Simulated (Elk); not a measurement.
# CsHgF3 (Pm-3m): optical spectra by all-electron TDDFT kernels and BSE

Can a cheap TDDFT kernel stand in for the Bethe-Salpeter equation in CsHgF3 (Pm-3m)?

Main program and level: Elk 11.2.3 (patched build); LDA with a scissors shift, linear response and BSE, all-electron APW+lo.

This is a report of a sequence of runs, with most program output left out.

### Step 1. Set-up

The structure is cubic, space group Pm-3m (No. 221). Conventional cell: a = 4.570 Å, b = 4.570 Å, c = 4.570 Å, α = 90.00°, β = 90.00°, γ = 90.00°. Nearest to Cs lie 12 F at 3.23 Å. Nearest to Hg lie 6 F at 2.29 Å. F has 2 Hg at 2.29 Å and 4 Cs at 3.23 Å nearest. Farther neighbours and most contacts between anions are not listed.

The cell and positions come from the Crystallography Open Database and are kept as given unless a step says otherwise. Spin-orbit coupling is left out unless a step names it.

### Step 2. Ground state

Contents of elk.in:

```
tasks
  0

xctype
  3

rgkmax
  8.5

gmaxvr
  18.0

lmaxapw
  10

lmaxo
  8

nxlo
  2

lorbcnd
  .true.

autolinengy
  .true.

tshift
  .false.

ngridk
  4 4 4

swidth
  0.0005

maxscl
  80

sppath
  './'

avec
  8.6360483895 0.0000000000 0.0000000000
  0.0000000000 8.6360483895 0.0000000000
  0.0000000000 0.0000000000 8.6360483895

atoms
  3
  'Cs.in'
  1
  0.0000000000 0.0000000000 0.0000000000
  'Hg.in'
  1
  0.5000000000 0.5000000000 0.5000000000
  'F.in'
  3
  0.0000000000 0.5000000000 0.5000000000
  0.5000000000 0.0000000000 0.5000000000
  0.5000000000 0.5000000000 0.0000000000
```

The run is started by

```sh
$ OMP_NUM_THREADS=4 elk > log
```

Elapsed: 30 s, on 4 threads of Arm Neoverse V2, shared host; peak memory 0.46 GiB; 96 s of CPU time.

Gap 0.42 eV, least direct gap 2.59 eV on this mesh.

### Step 3. TB09 potential

The TB09 potential is fitted to give wider gaps than a GGA at the cost of a density functional; the difference of the two least direct gaps sets the scissors shift.

elk.in: that of step 2 with these lines changed.

```diff
@@ -4,3 +4,3 @@
 xctype
-  3
+  100 208 12
 
@@ -18,9 +18,3 @@
 
-nxlo
-  2
-
 lorbcnd
-  .true.
-
-autolinengy
   .true.
@@ -37,3 +31,12 @@
 maxscl
-  80
+  35
+
+mixtype
+  3
+
+epspot
+  1.e-5
+
+epsengy
+  1.0
```

The run is started by

```sh
$ OMP_NUM_THREADS=4 elk > log
```

Wall time 2.4 min (4 threads); peak memory 0.59 GiB.

Gap 3.04 eV, least direct gap 5.36 eV on this mesh. The potential's own target was not met, but the gap had settled. The shift taken is 2.778 eV.

### Step 4. Shifted mesh for spectra

Spectra converge faster on a mesh shifted off the symmetry points, so the states are solved again there.

elk.in: that of step 3 with these lines changed.

```diff
@@ -4,3 +4,3 @@
 xctype
-  100 208 12
+  3
 
@@ -18,3 +18,9 @@
 
+nxlo
+  2
+
 lorbcnd
+  .true.
+
+autolinengy
   .true.
@@ -31,12 +37,9 @@
 maxscl
-  35
+  80
 
-mixtype
-  3
+vkloff
+  0.05 0.15 0.25
 
-epspot
-  1.e-5
-
-epsengy
-  1.0
+nempty
+  10
```

The run is started by

```sh
$ OMP_NUM_THREADS=4 elk > log
```

It took 2.5 min on 4 threads; peak memory 0.58 GiB.

Gap 0.57 eV, least direct gap 2.69 eV on this mesh.

### Step 5. Independent particles

The simplest spectrum: a sum over transitions, no local fields.

elk.in: that of step 4 with these lines changed.

```diff
@@ -1,3 +1,4 @@
 tasks
-  0
+  120
+  121
 
@@ -33,8 +34,2 @@
 
-swidth
-  0.0005
-
-maxscl
-  80
-
 vkloff
@@ -44,2 +39,20 @@
   10
+
+swidth
+  0.00551
+
+scissor
+  0.10209
+
+gmaxrf
+  2.5
+
+wplot
+  287 100 0
+  0.0 0.5279
+
+optcomp
+  1 1
+  2 2
+  3 3
```

The run is started by

```sh
$ OMP_NUM_THREADS=4 elk > log
```

Wall time 6.4 s (4 threads); peak memory 0.35 GiB.

ε(0) = 2.85, tallest peak 3.61 at 14.11 eV.

### Step 6. RPA with local fields

Local fields come in through the Hartree kernel.

elk.in: that of step 5 with these lines changed.

```diff
@@ -1,4 +1,3 @@
 tasks
-  120
-  121
+  320
 
@@ -47,3 +46,3 @@
 gmaxrf
-  2.5
+  1.5
 
@@ -57,2 +56,5 @@
   3 3
+
+fxctype
+  1
```

The run is started by

```sh
$ OMP_NUM_THREADS=4 elk > log
```

Run time: 64 s. Hardware: 4 threads; peak memory 0.39 GiB; 4.1 min of CPU time.

ε(0) = 2.68, tallest peak 3.49 at 6.96 eV.

### Step 7. Bootstrap kernel

The bootstrap kernel is long-ranged and tied to the screening, and can bind an exciton.

elk.in: that of step 6 with these lines changed.

```diff
@@ -58,3 +58,3 @@
 fxctype
-  1
+  210
```

The run is started by

```sh
$ OMP_NUM_THREADS=4 elk > log
```

The job ended after 64 s (4 threads; peak memory 0.39 GiB; 4.1 min of CPU time).

ε(0) = 3.25, tallest peak 8.84 at 6.26 eV.

### Step 8. Adiabatic LDA kernel

A local kernel lacks the 1/q² term that binds excitons in a solid.

elk.in: that of step 7 with these lines changed.

```diff
@@ -58,3 +58,3 @@
 fxctype
-  210
+  3
```

The run is started by

```sh
$ OMP_NUM_THREADS=4 elk > log
```

It took 70 s on 4 threads; peak memory 0.39 GiB.

ε(0) = 2.72, tallest peak 3.47 at 6.96 eV.

### Step 9. Inverse dielectric matrix

The static inverse dielectric matrix screens the electron-hole attraction in the next steps.

elk.in: that of step 8 with these lines changed.

```diff
@@ -1,3 +1,3 @@
 tasks
-  320
+  180
 
@@ -46,3 +46,3 @@
 gmaxrf
-  1.5
+  2.5
 
@@ -56,5 +56,2 @@
   3 3
-
-fxctype
-  3
```

The run is started by

```sh
$ OMP_NUM_THREADS=4 elk > log
```

The job ended after 27 min (4 threads; peak memory 0.39 GiB; 1.8 h of CPU time).

### Step 10. BSE

Light makes an electron and a hole together. The Bethe-Salpeter equation adds their screened attraction and their exchange, in a window of bands around the gap.

elk.in: that of step 9 with these lines changed.

```diff
@@ -1,3 +1,5 @@
 tasks
-  180
+  185
+  186
+  187
 
@@ -57,2 +59,8 @@
 
+nvbse
+  4
+
+ncbse
+  4
+
 sppath
```

The run is started by

```sh
$ OMP_NUM_THREADS=4 elk > log
```

Wall time 3.7 min (4 threads); peak memory 0.43 GiB.

ε(0) = 1.77, tallest peak 5.50 at 5.46 eV; lowest state 4.705 eV.

Broadening 0.15 eV; scissors 2.78 eV from TB09; shifted mesh; transition window only; mean of xx, yy and zz. Limits: finite bands, cutoff and mesh; exciton not shown settled in the k mesh. Table of ε₂, BSE by photon energy; read off at these points:

```csv
photon energy (eV),"ε₂, BSE"
0.000,0
0.250,0.00178
0.500,0.00361
0.750,0.00554
1.000,0.00761
1.250,0.00990
1.500,0.0125
1.750,0.0155
2.000,0.0190
2.250,0.0234
2.500,0.0288
2.750,0.0358
3.000,0.0451
3.250,0.0581
3.500,0.0774
3.750,0.108
4.000,0.165
4.250,0.294
4.500,0.763
4.750,2.04
5.000,1.29
5.250,3.32
5.456,5.50
5.500,5.34
5.750,3.17
6.000,1.78
6.250,1.40
6.500,0.891
6.750,0.518
7.000,0.514
7.250,0.590
7.500,0.314
7.750,0.261
8.000,0.401
8.250,0.337
8.500,0.306
8.750,0.335
9.000,0.299
9.250,0.204
9.500,0.202
9.750,0.385
9.960,0.657
10.000,0.609
10.250,0.350
10.500,0.381
10.750,0.375
11.000,0.305
11.250,0.239
11.500,0.208
11.750,0.227
12.000,0.211
12.250,0.167
12.500,0.105
12.750,0.0521
13.000,0.0299
13.250,0.0190
13.500,0.0142
13.750,0.0115
14.000,0.00974
14.250,0.00843
```

### Step 11. BSE, triplet (no exchange term)

elk.in: that of step 10 with these lines changed.

```diff
@@ -65,2 +65,5 @@
 
+hxbse
+  .false.
+
 sppath
```

The run is started by

```sh
$ OMP_NUM_THREADS=4 elk > log
```

Run time: 2.9 min. Hardware: 4 threads; peak memory 0.4 GiB.

The lowest triplet lies at 4.589 eV; without spin-orbit coupling triplets are dark, so no spectrum is read.

### Step 12. BSE, no direct term

elk.in: that of step 11 with these lines changed.

```diff
@@ -65,3 +65,3 @@
 
-hxbse
+hdbse
   .false.
```

The run is started by

```sh
$ OMP_NUM_THREADS=4 elk > log
```

Wall time 50 s (4 threads); peak memory 0.43 GiB; 4.8 min of CPU time.

ε(0) = 1.61, tallest peak 3.14 at 7.01 eV; lowest state 5.477 eV.

### Step 13. BSE, fewer transitions

elk.in: that of step 12 with these lines changed.

```diff
@@ -60,9 +60,6 @@
 nvbse
-  4
+  3
 
 ncbse
-  4
-
-hdbse
-  .false.
+  3
```

The run is started by

```sh
$ OMP_NUM_THREADS=4 elk > log
```

Run time: 2.6 min. Hardware: 4 threads; peak memory 0.41 GiB.

ε(0) = 1.72, tallest peak 5.38 at 5.46 eV; lowest state 4.713 eV.

### Step 14. BSE, beyond Tamm-Dancoff

elk.in: that of step 13 with these lines changed.

```diff
@@ -60,6 +60,9 @@
 nvbse
-  3
+  4
 
 ncbse
-  3
+  4
+
+bsefull
+  .true.
```

The run is started by

```sh
$ OMP_NUM_THREADS=4 elk > log
```

Run time: 6.5 min. Hardware: 4 threads; peak memory 0.48 GiB.

ε(0) = 1.77, tallest peak 5.47 at 5.46 eV; lowest state 4.705 eV.

### Step 15. BSE, more valence bands than there are

elk.in: that of step 14 with these lines changed.

```diff
@@ -60,3 +60,3 @@
 nvbse
-  4
+  200
 
@@ -64,5 +64,2 @@
   4
-
-bsefull
-  .true.
```

The run is started by

```sh
$ OMP_NUM_THREADS=4 elk > log
```

Elapsed: 0.72 s, on 4 threads; peak memory 0.19 GiB.

The run stopped with an error after 0.72 s.

The program's words: Error(genidxbse): not enough valence states, reduce nvbse

The fault put into this input: more valence bands than there are.

### Step 16. The spectra together

All on the shifted 4×4×4 mesh, broadened by 0.15 eV. Times are wall times on 4 threads of Arm Neoverse V2, shared host, good to a factor of about two. BSE times leave out the screening step.

| level | ε(0) | tallest peak (eV) | height | lowest state (eV) | binding (eV) | time |
| --- | --- | --- | --- | --- | --- | --- |
| independent particles | 2.85 | 14.11 | 3.61 | - | - | 6.4 s |
| RPA with local fields | 2.68 | 6.96 | 3.49 | - | - | 64 s |
| bootstrap kernel | 3.25 | 6.26 | 8.84 | - | - | 64 s |
| adiabatic LDA kernel | 2.72 | 6.96 | 3.47 | - | - | 70 s |
| BSE | 1.77 | 5.46 | 5.50 | 4.705 | 0.768 | 3.7 min |
| BSE, triplet (no exchange term) | - | - | - | 4.589 | 0.884 | 2.9 min |
| BSE, no direct term | 1.61 | 7.01 | 3.14 | 5.477 | -0.004 | 50 s |
| BSE, fewer transitions | 1.72 | 5.46 | 5.38 | 4.713 | 0.759 | 2.6 min |
| BSE, beyond Tamm-Dancoff | 1.77 | 5.46 | 5.47 | 4.705 | 0.768 | 6.5 min |

### Step 17. What came out

| Quantity | Value |
| --- | --- |
| LDA gap | 0.42 eV |
| TB09 gap | 3.04 eV (loop not fully converged; the shift rests on it) |
| lowest exciton, BSE | 4.71 eV (not settled in the k mesh) |
| kernel nearest to BSE | bootstrap kernel |

**Reading.** Judged by the weight under ε₂ up to 1 eV above the direct gap, bootstrap kernel comes nearest to BSE (109 % of it); the others hold 31 % (RPA with local fields), 31 % (adiabatic LDA kernel) and 31 % (independent particles). BSE puts the lowest exciton at 4.71 eV, 0.77 eV under the least direct gap on this mesh; one mesh cell's Coulomb term is 0.84 eV, so the binding is not shown settled. Local fields lower ε(0) from 2.85 to 2.68. BSE gives 1.77 from its narrow window of bands, against 1.61 without the direct term. No kernel puts its tallest peak under the direct gap; smaller peaks under it are not judged by this test. The variant «triplet (no exchange term)» moves the lowest state by −0.116 eV. The variant «no direct term» moves the lowest state by +0.772 eV. The variant «fewer transitions» moves the lowest state by +0.008 eV. The variant «beyond Tamm-Dancoff» moves the lowest state by under 1 meV. The mesh is coarse, so peak shapes are jagged and only trends between levels carry over. The shifted mesh breaks the symmetry, so axes that should agree can differ.

[Paths, hosts, dates, memory and timing lines, banners, echoed tables and standing remarks are left out of the program output.]

[Logs are printed without paths, hosts, clocks, repeated set-up lines and the standing remarks that a program may print on its own settings, such as how far it seeks lower states.]

[Runs of the session that timed out or met a known fault of the program may be left out.]

[Hosts, paths, dates, database ids (printed as entryN), source tags and the programs' standing remarks are cut or masked in the printed files.]
